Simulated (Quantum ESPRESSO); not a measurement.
# CsCaH3 (Pm-3m): how dense a q mesh

How many wavevectors do the phonons of CsCaH3 (Pm-3m) need?

Program: Quantum ESPRESSO 7.5. Level of theory: DFT LDA, scalar-relativistic, plane waves, GBRV ultrasoft pseudopotentials. Results are calculated unless marked as measured.

## 1. Set-up

It takes space group Pm-3m (No. 221, cubic). The conventional cell has a = 4.621 Å, b = 4.621 Å, c = 4.621 Å, α = 90.00°, β = 90.00°, γ = 90.00°. Nearest to Cs lie 12 H at 3.27 Å. Ca has 6 H at 2.31 Å nearest. H has 2 Ca at 2.31 Å and 8 H at 3.27 Å and 4 Cs at 3.27 Å nearest. Farther neighbours are not listed.

## 2. A probe with smearing

Before anything dear is run, a loose run with smearing shows whether this is a metal and how far the cell is from rest.

Input file probe.in:

```
&CONTROL
  calculation = 'scf'
  prefix      = 'x'
  outdir      = './tmp'
  pseudo_dir  = './pseudo'
  tprnfor     = .true.
  tstress     = .true.
  verbosity   = 'high'
/
&SYSTEM
  ibrav       = 1
  celldm(1)   = 8.73277591
  nat         = 5
  ntyp        = 3
  ecutwfc     = 40.0
  ecutrho     = 240.0
  occupations = 'smearing'
  smearing    = 'gaussian'
  degauss     = 0.01
/
&ELECTRONS
  conv_thr         = 1.0d-07
  mixing_beta      = 0.7
  electron_maxstep = 100
/
ATOMIC_SPECIES
 Cs    132.9055  Cs.upf
 Ca     40.0780  Ca.upf
 H       1.0080  H.upf
ATOMIC_POSITIONS crystal
 Cs     0.000000000   0.000000000   0.000000000
 Ca     0.500000000   0.500000000   0.500000000
 H      0.500000000   0.000000000   0.500000000
 H      0.000000000   0.500000000   0.500000000
 H      0.500000000   0.500000000   0.000000000
K_POINTS automatic
 4 4 4 0 0 0
```

The run is started by

```sh
$ OMP_NUM_THREADS=1 mpirun -n 4 pw.x -nk 4 -in probe.in > probe.out
```

Output:

```text
[banners, grids, parts of the stress and lines that vanish by symmetry left out]
Program PWSCF v.7.5
     bravais-lattice index     =            1
     lattice parameter (alat)  =       8.7328  a.u.
[...]
kinetic-energy cutoff     =      40.0000  Ry
     charge density cutoff     =     240.0000  Ry
     scf convergence threshold =      1.0E-07
[...]
Exchange-correlation=  SLA  PZ   NOGX NOGC
                           (   1   1   0   0   0   0   0)
[...]
48 Sym. Ops., with inversion, found
[...]
(     0          1          0      )
                  (     0          0          1      )
[...]
(  0.0000000  1.0000000  0.0000000 )
                  (  0.0000000  0.0000000  1.0000000 )
[...]
(     0         -1          0      )
                  (     0          0          1      )
[...]
( -1.0000000  0.0000000  0.0000000 )
                  (  0.0000000  1.0000000  0.0000000 )
[...]
number of k points=    10  Gaussian smearing, width (Ry)=  0.0100
[...]
End of self-consistent calculation
[...]
the Fermi energy is     4.5387 ev
!    total energy              =    -141.54615086 Ry
[...]
convergence has been achieved in   6 iterations
[...]
atom    1 type  1   force =     0.00000000    0.00000000    0.00000000
     atom    2 type  2   force =     0.00000000    0.00000000    0.00000000
     atom    3 type  3   force =     0.00000000    0.00000000    0.00000000
     atom    4 type  3   force =     0.00000000    0.00000000    0.00000000
     atom    5 type  3   force =     0.00000000    0.00000000    0.00000000
[...]
Total force =     0.000000     Total SCF correction =     0.000000
[...]
total   stress  (Ry/bohr**3)                   (kbar)     P=      -23.97
[...]
XML data file, charge density, pseudopotentials, collected wavefunctions

   JOB DONE.
```

The job ended after 3.3 s (4 MPI ranks of Arm Neoverse V2, shared host).

Numbers from this step:

```
volume per atom   : 19.74 Å³
pressure          : -2.397 GPa
gap on the k-mesh : 2.810 eV
```

A gap of 2.8 eV opens on this mesh, so the crystal is taken as an insulator; the start stands at -2.4 GPa.

## 3. Relaxing the cell and atoms

The harmonic expansion starts where the forces on the atoms vanish, and stress shifts the frequencies, so cell and atoms are relaxed with tight thresholds.

Input file relax.in:

```
&CONTROL
  calculation   = 'vc-relax'
  prefix        = 'x'
  outdir        = './tmp'
  pseudo_dir    = './pseudo'
  tprnfor       = .true.
  tstress       = .true.
  forc_conv_thr = 2.0d-05
  etot_conv_thr = 1.0d-07
  nstep         = 40
/
&SYSTEM
  ibrav       = 1
  celldm(1)   = 8.73277591
  nat         = 5
  ntyp        = 3
  ecutwfc     = 40.0
  ecutrho     = 240.0
  occupations = 'fixed'
  nbnd        = 13
/
&ELECTRONS
  conv_thr         = 1.0d-11
  mixing_beta      = 0.7
  electron_maxstep = 100
/
&IONS
/
&CELL
  press_conv_thr = 0.1
/
ATOMIC_SPECIES
 Cs    132.9055  Cs.upf
 Ca     40.0780  Ca.upf
 H       1.0080  H.upf
ATOMIC_POSITIONS crystal
 Cs     0.000000000   0.000000000   0.000000000
 Ca     0.500000000   0.500000000   0.500000000
 H      0.500000000   0.000000000   0.500000000
 H      0.000000000   0.500000000   0.500000000
 H      0.500000000   0.500000000   0.000000000
K_POINTS automatic
 4 4 4 0 0 0
```

The run is started by

```sh
$ OMP_NUM_THREADS=1 mpirun -n 4 pw.x -nk 4 -in relax.in > relax.out
```

Output:

```text
[banners, grids, parts of the stress and lines that vanish by symmetry left out]
[banner, memory and clock lines left out]
Program PWSCF v.7.5

[...]
kinetic-energy cutoff     =      40.0000  Ry
     charge density cutoff     =     240.0000  Ry
     scf convergence threshold =      1.0E-11
[...]
energy convergence thresh.=      1.0E-07
     force convergence thresh. =      2.0E-05
     press convergence thresh. =      1.0E-01
     Exchange-correlation=  SLA  PZ   NOGX NOGC
                           (   1   1   0   0   0   0   0)
[...]
48 Sym. Ops., with inversion, found
[...]
number of k points=    10
[...]
End of self-consistent calculation
[...]
highest occupied, lowest unoccupied level (ev):     2.8205    5.6306
!    total energy              =    -141.54615089 Ry
[...]
convergence has been achieved in  10 iterations
[...]
atom    1 type  1   force =     0.00000000    0.00000000    0.00000000
     atom    2 type  2   force =     0.00000000    0.00000000    0.00000000
     atom    3 type  3   force =     0.00000000    0.00000000    0.00000000
     atom    4 type  3   force =     0.00000000    0.00000000    0.00000000
     atom    5 type  3   force =     0.00000000    0.00000000    0.00000000
     Total force =     0.000000     Total SCF correction =     0.000000
[...]
total   stress  (Ry/bohr**3)                   (kbar)     P=      -24.05
[...]
number of bfgs steps    =   0
[...]
CELL_PARAMETERS (alat=  8.73277591)
[...]
ATOMIC_POSITIONS (crystal)
Cs               0.0000000000        0.0000000000        0.0000000000
Ca               0.5000000000        0.5000000000        0.5000000000
H                0.5000000000        0.0000000000        0.5000000000
H                0.0000000000        0.5000000000        0.5000000000
[...]
New effective cutoffs (rho, wfc):  241.13   40.32
[...]
End of self-consistent calculation
[...]
highest occupied, lowest unoccupied level (ev):     2.9246    5.7200
!    total energy              =    -141.54740961 Ry
[...]
convergence has been achieved in   6 iterations
[...]
atom    1 type  1   force =     0.00000000    0.00000000    0.00000000
     atom    2 type  2   force =     0.00000000    0.00000000    0.00000000
     atom    3 type  3   force =     0.00000000    0.00000000    0.00000000
     atom    4 type  3   force =     0.00000000    0.00000000    0.00000000
     atom    5 type  3   force =     0.00000000    0.00000000    0.00000000
     Total force =     0.000000     Total SCF correction =     0.000000
[...]
total   stress  (Ry/bohr**3)                   (kbar)     P=      -21.66
[...]
number of bfgs steps    =   1
[...]
WARNING: bfgs curvature condition failed, Theta= 0.895
[...]
CELL_PARAMETERS (alat=  8.73277591)
[...]
ATOMIC_POSITIONS (crystal)
[...]
New effective cutoffs (rho, wfc):  244.13   40.82
[...]
End of self-consistent calculation
[...]
highest occupied, lowest unoccupied level (ev):     3.0847    5.8567
!    total energy              =    -141.54901943 Ry
[...]
convergence has been achieved in   9 iterations
[...]
atom    1 type  1   force =     0.00000000    0.00000000    0.00000000
     atom    2 type  2   force =     0.00000000    0.00000000    0.00000000
     atom    3 type  3   force =     0.00000000    0.00000000    0.00000000
[...]
total   stress  (Ry/bohr**3)                   (kbar)     P=      -11.47
[...]
number of bfgs steps    =   3
[...]
CELL_PARAMETERS (alat=  8.73277591)
[...]
ATOMIC_POSITIONS (crystal)
[...]
New effective cutoffs (rho, wfc):  255.88   42.78
[...]
End of self-consistent calculation
[...]
highest occupied, lowest unoccupied level (ev):     3.7319    6.3993
!    total energy              =    -141.55187064 Ry
[...]
convergence has been achieved in   8 iterations
[...]
Total force =     0.000000     Total SCF correction =     0.000000
[...]
total   stress  (Ry/bohr**3)                   (kbar)     P=       -0.40
[...]
number of bfgs steps    =   4
[...]
CELL_PARAMETERS (alat=  8.73277591)
[...]
ATOMIC_POSITIONS (crystal)
[...]
New effective cutoffs (rho, wfc):  256.13   42.83
[...]
End of self-consistent calculation
[...]
highest occupied, lowest unoccupied level (ev):     3.7462    6.4111
!    total energy              =    -141.55187176 Ry
[...]
convergence has been achieved in   7 iterations
[...]
Total force =     0.000000     Total SCF correction =     0.000000
[...]
total   stress  (Ry/bohr**3)                   (kbar)     P=        0.02
[...]
number of bfgs steps    =   5
[...]
CELL_PARAMETERS (alat=  8.73277591)
[...]
ATOMIC_POSITIONS (crystal)
[...]
New effective cutoffs (rho, wfc):  256.11   42.82
[...]
End of self-consistent calculation
[...]
highest occupied, lowest unoccupied level (ev):     3.7453    6.4104
!    total energy              =    -141.55187177 Ry
[...]
convergence has been achieved in   4 iterations
[...]
atom    3 type  3   force =     0.00000000    0.00000000    0.00000000
     atom    4 type  3   force =     0.00000000    0.00000000    0.00000000
     atom    5 type  3   force =     0.00000000    0.00000000    0.00000000
     Total force =     0.000000     Total SCF correction =     0.000000
[...]
total   stress  (Ry/bohr**3)                   (kbar)     P=       -0.00
[...]
bfgs converged in   7 scf cycles and   6 bfgs steps
[...]
End of BFGS Geometry Optimization
     Final enthalpy           =    -141.5518717688 Ry
     File ./tmp/x.bfgs deleted, as requested
[...]
CELL_PARAMETERS (alat=  8.73277591)
[...]
ATOMIC_POSITIONS (crystal)
[...]
H                0.0000000000        0.5000000000        0.5000000000
H                0.5000000000        0.5000000000        0.0000000000
[...]
Final scf calculation at the relaxed structure.
[...]
kinetic-energy cutoff     =      40.0000  Ry
     charge density cutoff     =     240.0000  Ry
     scf convergence threshold =      1.0E-13
[...]
press convergence thresh. =      1.0E-01
     Exchange-correlation=  SLA  PZ   NOGX NOGC
                           (   1   1   0   0   0   0   0)
[...]
48 Sym. Ops., with inversion, found
[...]
number of k points=    10
[...]
End of self-consistent calculation
[...]
highest occupied, lowest unoccupied level (ev):     3.7453    6.4104
!    total energy              =    -141.55183812 Ry
[...]
convergence has been achieved in  11 iterations
[...]
atom    1 type  1   force =     0.00000000    0.00000000    0.00000000
     atom    2 type  2   force =     0.00000000    0.00000000    0.00000000
     atom    3 type  3   force =     0.00000000    0.00000000    0.00000000
     atom    4 type  3   force =     0.00000000    0.00000000    0.00000000
     atom    5 type  3   force =     0.00000000    0.00000000    0.00000000
     Total force =     0.000000     Total SCF correction =     0.000000
[...]
total   stress  (Ry/bohr**3)                   (kbar)     P=        0.05
[...]
XML data file, charge density, pseudopotentials, collected wavefunctions
```

The job ended after 21 s (4 MPI ranks).

The steps of the relaxation:

| step | energy less that of the first step (eV) | largest force (eV/Å) | pressure (GPa) | volume (Å³) |
| --- | --- | --- | --- | --- |
| 1 | 0.0000 | 0.0000 | -2.41 | 98.69 |
| 2 | -0.0171 | 0.0000 | -2.17 | 97.48 |
| 3 | -0.0390 | 0.0000 | -1.78 | 95.69 |
| 4 | -0.0632 | 0.0000 | -1.15 | 93.05 |
| 5 | -0.0778 | 0.0000 | -0.04 | 89.18 |
| 6 | -0.0778 | 0.0000 | 0.00 | 89.05 |
| 7 | -0.0778 | 0.0000 | 0.00 | 89.05 |
| 8 | -0.0774 | 0.0000 | 0.01 | 89.05 |

| conventional cell, symmetrised | before | after | change |
| --- | --- | --- | --- |
| a (Å) | 4.621 | 4.466 | -3.4 % |
| b (Å) | 4.621 | 4.466 | -3.4 % |
| c (Å) | 4.621 | 4.466 | -3.4 % |
| volume (Å³/atom) | 19.74 | 17.81 | -9.8 % |

Final coordinates:

```
CELL_PARAMETERS angstrom
4.46566 0.00000 0.00000
0.00000 4.46566 0.00000
0.00000 0.00000 4.46566
ATOMIC_POSITIONS crystal
Cs 0.00000 0.00000 0.00000
Ca 0.50000 0.50000 0.50000
H 0.50000 0.00000 0.50000
H 0.00000 0.50000 0.50000
H 0.50000 0.50000 0.00000
```

The last row of the table of steps is pw.x's closing run on a basis chosen anew for the final cell, so its energy can jump.

Read from the output:

- volume per atom: 17.81 Å³
- pressure: 0.005 GPa
- gap on the k-mesh: 2.665 eV

The volume changes by -9.8 % from the cell with which this run began.

## 4. Self-consistent run for the response

Perturbation theory inherits every error of the wavefunctions, so the threshold is set near the limit of the arithmetic. With a gap, occupations are fixed, which also allows the response to an electric field.

Input file scf.in:

```
&CONTROL
  calculation = 'scf'
  prefix      = 'x'
  outdir      = './tmp'
  pseudo_dir  = './pseudo'
  tprnfor     = .true.
  tstress     = .true.
/
&SYSTEM
  ibrav       = 1
  celldm(1)   = 8.43887366
  nat         = 5
  ntyp        = 3
  ecutwfc     = 40.0
  ecutrho     = 240.0
  occupations = 'fixed'
  nbnd        = 13
/
&ELECTRONS
  conv_thr         = 1.0d-12
  mixing_beta      = 0.7
  electron_maxstep = 100
/
ATOMIC_SPECIES
 Cs    132.9055  Cs.upf
 Ca     40.0780  Ca.upf
 H       1.0080  H.upf
ATOMIC_POSITIONS crystal
 Cs     0.000000000   0.000000000   0.000000000
 Ca     0.500000000   0.500000000   0.500000000
 H      0.500000000   0.000000000   0.500000000
 H      0.000000000   0.500000000   0.500000000
 H      0.500000000   0.500000000   0.000000000
K_POINTS automatic
 4 4 4 0 0 0
```

The run is started by

```sh
$ OMP_NUM_THREADS=1 mpirun -n 4 pw.x -nk 4 -in scf.in > scf.out
```

Output:

```text
[banners, grids, parts of the stress and lines that vanish by symmetry left out]
[banner, memory and clock lines left out]
Program PWSCF v.7.5

[...]
kinetic-energy cutoff     =      40.0000  Ry
     charge density cutoff     =     240.0000  Ry
     scf convergence threshold =      1.0E-12
[...]
Exchange-correlation=  SLA  PZ   NOGX NOGC
                           (   1   1   0   0   0   0   0)
[...]
48 Sym. Ops., with inversion, found
[...]
number of k points=    10
[...]
End of self-consistent calculation
[...]
highest occupied, lowest unoccupied level (ev):     3.7453    6.4104
!    total energy              =    -141.55183812 Ry
[...]
convergence has been achieved in  10 iterations
[...]
atom    1 type  1   force =     0.00000000    0.00000000    0.00000000
     atom    2 type  2   force =     0.00000000    0.00000000    0.00000000
     atom    3 type  3   force =     0.00000000    0.00000000    0.00000000
     atom    4 type  3   force =     0.00000000    0.00000000    0.00000000
     atom    5 type  3   force =     0.00000000    0.00000000    0.00000000
     Total force =     0.000000     Total SCF correction =     0.000000
[...]
total   stress  (Ry/bohr**3)                   (kbar)     P=        0.05
[...]
XML data file, charge density, pseudopotentials, collected wavefunctions
```

The job ended after 3.8 s (4 MPI ranks; 15 s of CPU time).

The cell stands at 0.005 GPa, close enough for phonons.

[end of part 1 of 4]

[Host names and launcher messages were left out of these logs when they were recorded.]

[Logs are printed without paths, hosts, clocks, repeated set-up lines and the standing remarks that a program may print on its own settings, such as how far it seeks lower states.]

[Hosts, paths, dates, database ids (printed as entryN), source tags and the programs' standing remarks are cut or masked in the printed files.]
